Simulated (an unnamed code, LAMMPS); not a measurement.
## Glassy 79P2O5-21K2O (mol %) (117 atoms): cost and accuracy of settings

Aim: see how far forces, energy, pressure and gap of glassy 79P2O5-21K2O (mol %) (117 atoms) move when the settings change, and what each change costs. A setting counts as converged where the r.m.s. difference of forces stays under 1 % of the r.m.s. force.

Method: Kohn-Sham DFT, PBE, PAW (set soft_2), plane waves, in the unnamed code.

This is a report of a sequence of runs, with most program output left out.

## Step 1: The starting structure

The cell holds 117 atoms: 30 P, 8 K and 79 O. Cell: a = 11.811 Å, b = 11.811 Å, c = 11.811 Å, α = 90.0°, β = 90.0°, γ = 90.0°. 117 atoms (30 P, 8 K, 79 O) placed at random at 2.42 g/cm³, melted at 4000 K for 10 ps at fixed volume with the Morse and Coulomb pair potential with partial charges (Pedone, Malavasi, Menziani, Cormack and Segre, J. Phys. Chem. B 110, 11780 (2006)). Quenched from 4000 K to 300 K at 10 K/ps and fixed volume, held 10 ps at zero pressure, then minimised at fixed cell.

Limits known from the start: The quench rate of 10 K/ps far exceeds what a furnace or splat quench reaches, so expect more defects and frozen-in strain than in a real sample. The network of bonds at the start is that of the classical potential that made the cell, and needn't be the one that DFT or experiment would give. The Brillouin zone is sampled at Γ only, in a cell whose shortest periodic width is 12 Å.

## Step 2: Making the structure

A classical potential makes the cell.

This step: classical MD, Morse and Coulomb pair potential with partial charges (Pedone, Malavasi, Menziani, Cormack and Segre, J. Phys. Chem. B 110, 11780 (2006)) (LAMMPS 22 Jul 2025 - Update 4).

in.lmp

```
# melt-quench of P30K8O79
units metal
atom_style charge
boundary p p p
region box block 0 11.9819 0 11.9819 0 11.9819
create_box 3 box
mass 1 30.9738   # P
mass 2 39.0983   # K
mass 3 15.9990   # O
create_atoms 1 random 30 793037 NULL overlap 1.5 maxtry 2000
create_atoms 2 random 8 793044 NULL overlap 1.5 maxtry 2000
create_atoms 3 random 79 793051 NULL overlap 1.5 maxtry 2000
pair_style hybrid/overlay pedone 5.5 coul/long 8.0
pair_coeff * * coul/long
pair_coeff 1 3 pedone 0.831326 2.585833 1.800790 1   # P-O
pair_coeff 2 3 pedone 0.011612 2.062605 3.305308 5   # K-O
pair_coeff 3 3 pedone 0.042395 1.379316 3.618701 22   # O-O
set type 1 charge 3
set type 2 charge 0.6
set type 3 charge -1.2
kspace_style pppm 1.0e-4
neigh_modify delay 0 every 1 check yes
thermo_style custom step time temp pe press density
thermo_modify norm yes
timestep 0.002
thermo 100
min_style cg
minimize 1e-4 1e-4 200 2000
reset_timestep 0
velocity all create 4000 793038 mom yes dist gaussian
fix lim all nve/limit 0.05
fix lan all langevin 4000 4000 0.2 793039 zero yes
thermo 500
run 1000 post no
# [... 10 lines left out ...]
thermo 1666
fix md all npt temp 300 300 0.2 iso 0 0 2
run 5000 post no
unfix md
thermo 100
min_style cg
minimize 0 1e-3 2000 20000
write_dump all custom glass.dump id type xs ys zs modify sort id
```

Started as:

```bash
$ lmp -in in.lmp -log none -nocite
```

## Step 3: Plane-wave single point

This run is the reference for what follows, at a cutoff of 420 eV.

input.yaml

```yaml
crystal:
  lattice:
    - [11.81051, 0.0, 0.0]
    - [0.0, 11.81051, 0.0]
    - [0.0, 0.0, 11.81051]
  atoms:
    - { symbol: P, position: [0.10516, 0.52006, 0.66543] }
    - { symbol: P, position: [0.8765, 0.28692, 0.44955] }
    - { symbol: P, position: [0.19906, 0.0631, 0.17663] }
    - { symbol: P, position: [0.83731, 0.52902, 0.67493] }
    - { symbol: P, position: [0.85762, 0.53285, 0.94538] }
    - { symbol: P, position: [0.31186, 0.89382, 0.61289] }
    - { symbol: P, position: [0.67802, 0.73755, 0.65619] }
    - { symbol: P, position: [0.48716, 0.61914, 0.1348] }
    - { symbol: P, position: [0.96477, 0.75494, 0.36259] }
    - { symbol: P, position: [0.26153, 0.56673, 0.8734] }
    - { symbol: P, position: [0.9996, 0.89673, 0.14656] }
    - { symbol: P, position: [0.81671, 0.90995, 0.51741] }
    - { symbol: P, position: [0.97328, 0.77555, 0.9145] }
    - { symbol: P, position: [0.18349, 0.18344, 0.94382] }
    - { symbol: P, position: [0.18159, 0.70091, 0.49553] }
    - { symbol: P, position: [0.12283, 0.48734, 0.24702] }
    - { symbol: P, position: [0.58564, 0.84854, 0.87533] }
    - { symbol: P, position: [0.43728, 0.78332, 0.33019] }
    - { symbol: P, position: [0.68045, 0.11032, 0.44071] }
    - { symbol: P, position: [0.48976, 0.45736, 0.80977] }
    - { symbol: P, position: [0.37118, 0.40386, 0.22511] }
    - { symbol: P, position: [0.7462, 0.62154, 0.16697] }
    - { symbol: P, position: [0.08176, 0.15841, 0.38917] }
    - { symbol: P, position: [0.32196, 0.82192, 0.86301] }
    - { symbol: P, position: [0.81583, 0.53568, 0.39834] }
    - { symbol: P, position: [0.47562, 0.62708, 0.53753] }
    - { symbol: P, position: [0.2123, 0.30022, 0.57026] }
    - { symbol: P, position: [0.02441, 0.35595, 0.0418] }
    - { symbol: P, position: [0.65545, 0.34762, 0.97808] }
    - { symbol: P, position: [0.44986, 0.37424, 0.47562] }
    - { symbol: K, position: [0.4241, 0.05566, 0.39993] }
    - { symbol: K, position: [0.47296, 0.12531, 0.05048] }
    - { symbol: K, position: [0.67124, 0.23042, 0.70328] }
    - { symbol: K, position: [0.67382, 0.93549, 0.17026] }
    - { symbol: K, position: [0.82858, 0.05766, 0.86613] }
    - { symbol: K, position: [0.76566, 0.16298, 0.15124] }
    - { symbol: K, position: [0.07449, 0.0394, 0.67776] }
    - { symbol: K, position: [0.43758, 0.14283, 0.72223] }
    - { symbol: O, position: [0.18729, 0.1315, 0.067] }
    - { symbol: O, position: [0.0908, 0.60714, 0.22604] }
    - { symbol: O, position: [0.47694, 0.37751, 0.71196] }
    - { symbol: O, position: [0.79395, 0.53432, 0.25122] }
    - { symbol: O, position: [0.61216, 0.08684, 0.54457] }
    - { symbol: O, position: [0.87121, 0.83506, 0.86928] }
    - { symbol: O, position: [0.55814, 0.56101, 0.785] }
    - { symbol: O, position: [0.75956, 0.42741, 0.66667] }
    - { symbol: O, position: [0.15675, 0.23186, 0.47037] }
    - { symbol: O, position: [0.54564, 0.29512, 0.48276] }
    - { symbol: O, position: [0.77501, 0.65309, 0.67422] }
    - { symbol: O, position: [0.53189, 0.86631, 0.32888] }
    - { symbol: O, position: [0.14641, 0.1381, 0.27612] }
    - { symbol: O, position: [0.37704, 0.63557, 0.61842] }
    - { symbol: O, position: [0.33247, 0.33375, 0.52493] }
    - { symbol: O, position: [0.7548, 0.43054, 0.95979] }
    - { symbol: O, position: [0.95679, 0.4474, 0.97802] }
    - { symbol: O, position: [0.07798, 0.44308, 0.35777] }
    - { symbol: O, position: [0.43787, 0.50561, 0.17964] }
    - { symbol: O, position: [0.55385, 0.39575, 0.90743] }
    - { symbol: O, position: [0.90518, 0.63961, 0.37167] }
    - { symbol: O, position: [0.63017, 0.79526, 0.98093] }
    - { symbol: O, position: [0.28126, 0.0104, 0.57657] }
    - { symbol: O, position: [0.77813, 0.73704, 0.20636] }
    - { symbol: O, position: [0.63637, 0.79538, 0.76443] }
    - { symbol: O, position: [0.07121, 0.77716, 0.8345] }
    - { symbol: O, position: [0.00075, 0.82903, 0.03438] }
    - { symbol: O, position: [0.2113, 0.53586, 0.98407] }
    - { symbol: O, position: [0.21352, 0.23506, 0.67622] }
    - { symbol: O, position: [0.68648, 0.23359, 0.93392] }
    - { symbol: O, position: [0.93775, 0.29164, 0.55961] }
    - { symbol: O, position: [0.29784, 0.87477, 0.74386] }
    - { symbol: O, position: [0.24958, 0.45225, 0.24115] }
    - { symbol: O, position: [0.45418, 0.82814, 0.86654] }
    - { symbol: O, position: [0.07646, 0.74286, 0.42956] }
    - { symbol: O, position: [0.80119, 0.59126, 0.05324] }
    - { symbol: O, position: [0.36728, 0.4948, 0.84385] }
    - { symbol: O, position: [0.69498, 0.57772, 0.41452] }
    - { symbol: O, position: [0.05037, 0.04475, 0.43221] }
    - { symbol: O, position: [0.73117, 0.82744, 0.57534] }
    [... 33 atom lines left out ...]
    - { symbol: O, position: [0.12805, 0.62399, 0.59045] }
    - { symbol: O, position: [0.10175, 0.11111, 0.88046] }
    - { symbol: O, position: [0.47529, 0.49857, 0.50691] }
    - { symbol: O, position: [0.36247, 0.30042, 0.15609] }
    - { symbol: O, position: [0.3213, 0.82856, 0.35031] }
    - { symbol: O, position: [0.59943, 0.97447, 0.8728] }
kpoints:
  mp_grid: { grid: [1, 1, 1] }
hamiltonian:
  xc: pbe
scf:
  occupations: { method: fixed }
output:
  forces: true
  stress: true
  populations: intrinsic
  dos:
    method: { smearing: { sigma: 0.08 } }
    de: 0.1
    projected: { site_lists: { K: [K], O: [O], P: [P] } }
  eigenvalues: true
  write_density: true
  write_potential: true
  volumetric_format: npy
  elf: true
```

Started as:

```bash
$ dft run input.yaml --threads 4 --pin off --max-ram 8192MiB --backend cpu --events-out ev --progress --plain --runs-dir out
```

Run time: 49 s. Hardware: 4 threads of Arm Neoverse V1, shared host; peak memory 2.3 GiB; 3.1 min of CPU time.

The program notes that the exchange-correlation potential is rough where the density is thin.

The run gave:

- free energy: -79820.0470 eV
- free energy per atom: -682.2226 eV/atom
- SCF cycles: 10
- pressure: 3.485 GPa
- r.m.s. force component: 1.443 eV/Å
- longest force: 6.395 eV/Å
- Fermi energy: 4.261 eV
- gap (highest filled to lowest empty level): 1.684 eV

The r.m.s. force component of 1.4 eV/Å and the pressure of 3.5 GPa set the scale for the differences below.

## Step 4: Functional LDA

LDA has no gradient correction and tends to overbind.

This step: Kohn-Sham DFT, LDA, PAW (set soft_2), plane waves (unnamed code).

input.yaml, the sections that differ from step 3:

```yaml
hamiltonian:
  xc: lda
output:
  forces: true
  stress: true
  populations: intrinsic
  dos:
    method: { smearing: { sigma: 0.15 } }
    de: 0.1
    projected: { site_lists: { K: [K], O: [O], P: [P] } }
  eigenvalues: true
# crystal, kpoints, scf: as in step 3
```

Run time: 44 s. Hardware: 4 threads; peak memory 2.2 GiB.

Forces differ from the reference by 230 meV/Å r.m.s., 16 % of their size; the pressure by -7.1 GPa and the gap by +0.0086 eV.

## Step 5: Dispersion D3(BJ)

Semilocal functionals miss long-range dispersion, so a term for it is added. Such a term doesn't depend on the density, so the levels stay.

This step: Kohn-Sham DFT, PBE+D3(BJ), PAW (set soft_2), plane waves (unnamed code).

input.yaml, as its differences from that of step 4:

```diff
@@ -10,3 +10,4 @@
 hamiltonian:
-  xc: lda
+  xc: pbe
+  dispersion: d3bj
 scf:
@@ -18,3 +19,3 @@
   dos:
-    method: { smearing: { sigma: 0.15 } }
+    method: { smearing: { sigma: 0.08 } }
     de: 0.1
```

Run time: 44 s. Hardware: 4 threads; peak memory 2.3 GiB.

Forces differ from the reference by 10 meV/Å r.m.s., 0.71 % of their size; the pressure by -1.7 GPa.

## Step 6: Accuracy high

The program's preset is set to high. The cutoff stays at 420 eV, so this doesn't test the plane-wave basis.

This step: Kohn-Sham DFT, PBE, PAW (set soft_2), plane waves (unnamed code).

input.yaml, the sections that differ from step 5:

```yaml
hamiltonian:
  xc: pbe
output:
  forces: true
  stress: true
  populations: true
  dos:
    method: { smearing: { sigma: 0.1 } }
    de: 0.1
    projected: { site_lists: { K: [K], O: [O], P: [P] } }
  eigenvalues: true
accuracy: high
# crystal, kpoints, scf: as in step 5
```

It took 53 s on 4 threads; peak memory 2.4 GiB; 3.4 min of CPU time.

Forces differ from the reference by 0.015 meV/Å r.m.s., 0.001 % of their size, well within a tolerance of 1 %.

## Step 7: Functional PBEsol

PBEsol restores the gradient expansion of exchange for slowly varying densities and usually gives shorter bonds in solids than PBE.

This step: Kohn-Sham DFT, PBEsol, PAW (set soft_2), plane waves (unnamed code).

input.yaml, the sections that differ from step 6:

```yaml
hamiltonian:
  xc: pbesol
output:
  forces: true
  stress: true
  populations: true
  dos:
    method: { smearing: { sigma: 0.08 } }
    de: 0.1
    projected: { site_lists: { K: [K], O: [O], P: [P] } }
  eigenvalues: true
# crystal, kpoints, scf: as in step 6
# accuracy: removed
```

Run time: 46 s. Hardware: 4 threads; peak memory 2.3 GiB.

Forces differ from the reference by 84 meV/Å r.m.s., 5.8 % of their size; the pressure by -2.8 GPa and the gap by -0.005 eV.

## Step 8: Other settings

Changed here: scf.eigensolver.kind = "davidson", scf.mixing.algorithm = "msr1" and scf.mixing.beta = 0.3.

This step: Kohn-Sham DFT, PBE, PAW (set soft_2), plane waves (unnamed code).

input.yaml, the sections that differ from step 7:

```yaml
hamiltonian:
  xc: pbe
scf:
  occupations: { method: fixed }
  eigensolver: { kind: davidson }
  mixing: { algorithm: msr1, beta: 0.3 }
output:
  forces: true
  stress: true
  populations: true
  dos:
    method: { smearing: { sigma: 0.15 } }
    de: 0.1
    projected: { site_lists: { K: [K], O: [O], P: [P] } }
  eigenvalues: true
# crystal, kpoints: as in step 7
```

Elapsed: 84 s, on 4 threads; peak memory 2.5 GiB; 5.2 min of CPU time.

Forces differ from the reference by 0.012 meV/Å r.m.s., 9.0e-4 % of their size, well within a tolerance of 1 %. It took 84 s and 11 cycles; the reference's time can't be set against it, since the two runs asked for unlike analyses.

## Step 9: What each setting buys

Each row is set against the plane-wave reference (Kohn-Sham DFT, PBE, PAW (set soft_2), plane waves; r.m.s. force component 1.44 eV/Å). Energies are set beside the reference only for runs with its functional, potentials and electron count. Times are for 4 threads of Arm Neoverse V1, shared host. The reference's time includes ELF and grids, which some other runs skip.

```csv
run,"Δ force, r.m.s. (meV/Å)",share of r.m.s. force (%),Δ energy (meV/atom),Δ pressure (GPa),Δ gap (eV),cycles,time,host memory (GiB)
reference,-,-,-,-,-,10,49 s,2.3
functional LDA,230,16.0,-,-7.06,0.0086,11,44 s,2.2
dispersion D3(BJ),10.3,0.711,-,-1.71,0,10,44 s,2.3
accuracy high,0.015,0.001,0,0,-1.0e-4,13,53 s,2.4
functional PBEsol,83.8,5.81,-,-2.83,-0.005,11,46 s,2.3
"scf.eigensolver.kind = "davidson", scf.mixing.algorithm = "msr1" and scf.mixing.beta = 0.3",0.012,9.0e-4,0,0,-1.0e-4,11,84 s,2.5
```

## Step 10: The reference in detail

The comparisons rest on this run, so its electronic structure is set out here.

Neighbours are counted within 2.08 Å (O-P), 3.18 Å (O-K).

Length of the force by element and coordination:

```csv
element,coordination,atoms,mean length of the force (eV/Å),spread,least,most
K,all,8,0.785,0.381,0.218,1.34
K,3,1,0.500,0,0.500,0.500
K,5,6,0.871,0.405,0.218,1.34
K,7,1,0.555,0,0.555,0.555
O,all,79,1.57,0.894,0.146,4.22
O,1,11,1.08,0.383,0.488,1.79
O,2,57,1.76,0.933,0.146,4.22
O,3,7,0.955,0.583,0.323,1.81
O,4,3,1.05,0.494,0.519,1.71
O,5,1,2.42,0,2.42,2.42
P,all,30,3.65,1.49,0.910,6.39
P,4,27,3.60,1.36,1.41,6.39
P,5,3,4.12,2.28,0.910,5.96
```

Intrinsic-atomic-orbital charges by element and coordination:

```csv
element,coordination,atoms,mean charge (e),spread,least,most
K,all,8,0.837,0.0084,0.824,0.849
K,3,1,0.849,0,0.849,0.849
K,5,6,0.836,0.0067,0.824,0.844
K,7,1,0.825,0,0.825,0.825
O,all,79,-0.921,0.082,-1.10,-0.804
O,1,11,-0.989,0.0535,-1.08,-0.918
O,2,57,-0.889,0.0674,-1.06,-0.804
O,3,7,-1.01,0.0578,-1.07,-0.919
O,4,3,-1.01,0.0104,-1.03,-1.00
O,5,1,-1.10,0,-1.10,-1.10
P,all,30,2.20,0.0469,2.14,2.31
P,4,27,2.21,0.0464,2.14,2.31
P,5,3,2.16,0.0312,2.14,2.21
```

Density of states as counts of states in windows of 1 eV (from the Fermi level), total and the larger projections:

```csv
from (eV),to (eV),total,O p,P p,O s,K p
-14,-13,25.1,7.8,2.2,1.2,12.6
-13,-12,48.4,11.0,3.5,0.9,32.0
-12,-11,22.8,13.8,4.7,0.7,2.7
-11,-10,13.6,9.5,3.4,0.3,0.0
-10,-9,3.8,2.6,0.9,0.2,0.0
-9,-8,8.3,6.4,0.8,0.8,0.0
-8,-7,36.5,30.0,3.0,2.4,0.0
-7,-6,53.6,44.7,3.7,3.4,0.1
-6,-5,60.0,51.1,3.0,3.6,0.1
-5,-4,50.6,43.8,2.0,2.9,0.1
-4,-3,52.1,46.6,2.2,1.7,0.1
-3,-2,56.9,51.8,2.5,0.9,0.1
-2,-1,45.9,42.8,1.5,0.3,0.0
-1,0,25.2,24.1,0.4,0.1,0.0
0,1,0.8,0.8,0.0,0.0,0.0
1,2,2.0,0.2,0.3,0.5,0.0
2,3,4.2,0.6,0.9,0.9,0.0
3,4,10.4,1.3,2.7,2.0,0.0
4,5,18.5,2.4,5.7,2.6,0.0
```

The curve was stored every 0.10 eV, coarse against its broadening of 0.08 eV, so these counts are rough.

With fixed occupations the program's Fermi level is the highest filled level; weight inside the gap is the broadening of levels at its edges.

Between -26 and -14 eV lie 176 more states.

The levels nearest the highest filled one (over half full), pooled over k-points and spins:

```csv
level less the highest filled one (eV),occupation
-0.395,2
-0.234,2
-0.193,2
-0.137,2
-0.0934,2
0,2
1.68,0
2.37,0
2.83,0
3.09,0
3.23,0
3.50,0
```

ELF in the bc plane at fractional x = 0.438, with atoms of P and K and O within 0.2 Å of it. It is the smooth field of the valence electrons, not physical close to the nuclei.

Ten even steps from '0' (0.00) to '9' (0.87), each cell a mean:
```
014665200000000000489995102221000
000000000000100010024530047875200
000000000000112464100000389788500
000000000000124786200000388788510
003688620024553564100000157875200
038999961168886332100000012210000
049977981289988510000110000000000
027999961179998400035652001344320
002577620024653100368874116998862
000011000000000121268885128967972
000000000123225787444564116988962
012100001232127989841354202688630
799850012440005889634888840011002
999983001234554345215987862100016
988994000148887300015898852331007
899972000379779610001345400243103
245310000158887300000135520343200
000000000013553356411588984332100
010000024445436888842785785100000
100000036777537855863788996100000
001454115876314898752344542000000
037999611453101453357762100000000
169999930010000001588786300000000
159999820000000002797698400000000
```
Columns run along b (11.8 Å), rows up along c (11.8 Å). Atoms in or near the plane, at fractional coordinates: P at (0.78, 0.33), P at (0.37, 0.48), K at (0.06, 0.40), K at (0.14, 0.72), O at (0.51, 0.18), O at (0.83, 0.87), O at (0.63, 0.02), O at (0.71, 0.22), O at (0.87, 0.59).

Electrostatic potential energy in the bc plane at fractional x = 0.438, with atoms of P and K and O within 0.2 Å of it. With pseudopotentials it is smooth inside the atoms' cores, unlike the true potential.

Ten even steps from '0' (-43 eV) to '9' (11 eV), each cell a mean:
```
998878899999999999985589999999999
999999999999999999999999998789999
999999999999988788999999983027999
999999999999874357999999983027999
998877889999863137999999998789999
987411479999776568999999999999999
986200268996348899999999999999999
987421479998569999999999999999999
998877889999999999998799999866899
999999999999999999875478999401599
999999999987667867730037999623799
999999999861014423630047999999999
766789999840002556876545799999999
411378999862115889998610488899997
300268999986237899999843332589997
643589999994015999999986100068998
888899999997447899999986200169999
999999999998666789999963244689999
999999999998645533688720058999999
999999999998766300354542489999999
998888999999988733530168999999999
987435799999999998854478999999999
985102689999999999962269999999999
986324789999999999951049999999999
```
Columns run along b (11.8 Å; values clipped at the 3rd and 97th percentile), rows up along c (11.8 Å). Atoms in or near the plane, at fractional coordinates: P at (0.78, 0.33), P at (0.37, 0.48), K at (0.06, 0.40), K at (0.14, 0.72), O at (0.51, 0.18), O at (0.83, 0.87), O at (0.63, 0.02), O at (0.71, 0.22), O at (0.87, 0.59).

Mean intrinsic-atomic-orbital charges: K +0.84, O -0.92, P +2.20 e.

[end of part 1 of 2]

[Logs are printed without paths, hosts, clocks, repeated set-up lines and the standing remarks that a program may print on its own settings, such as how far it seeks lower states.]

[Hosts, paths, dates, database ids (printed as entryN), source tags and the programs' standing remarks are cut or masked in the printed files.]
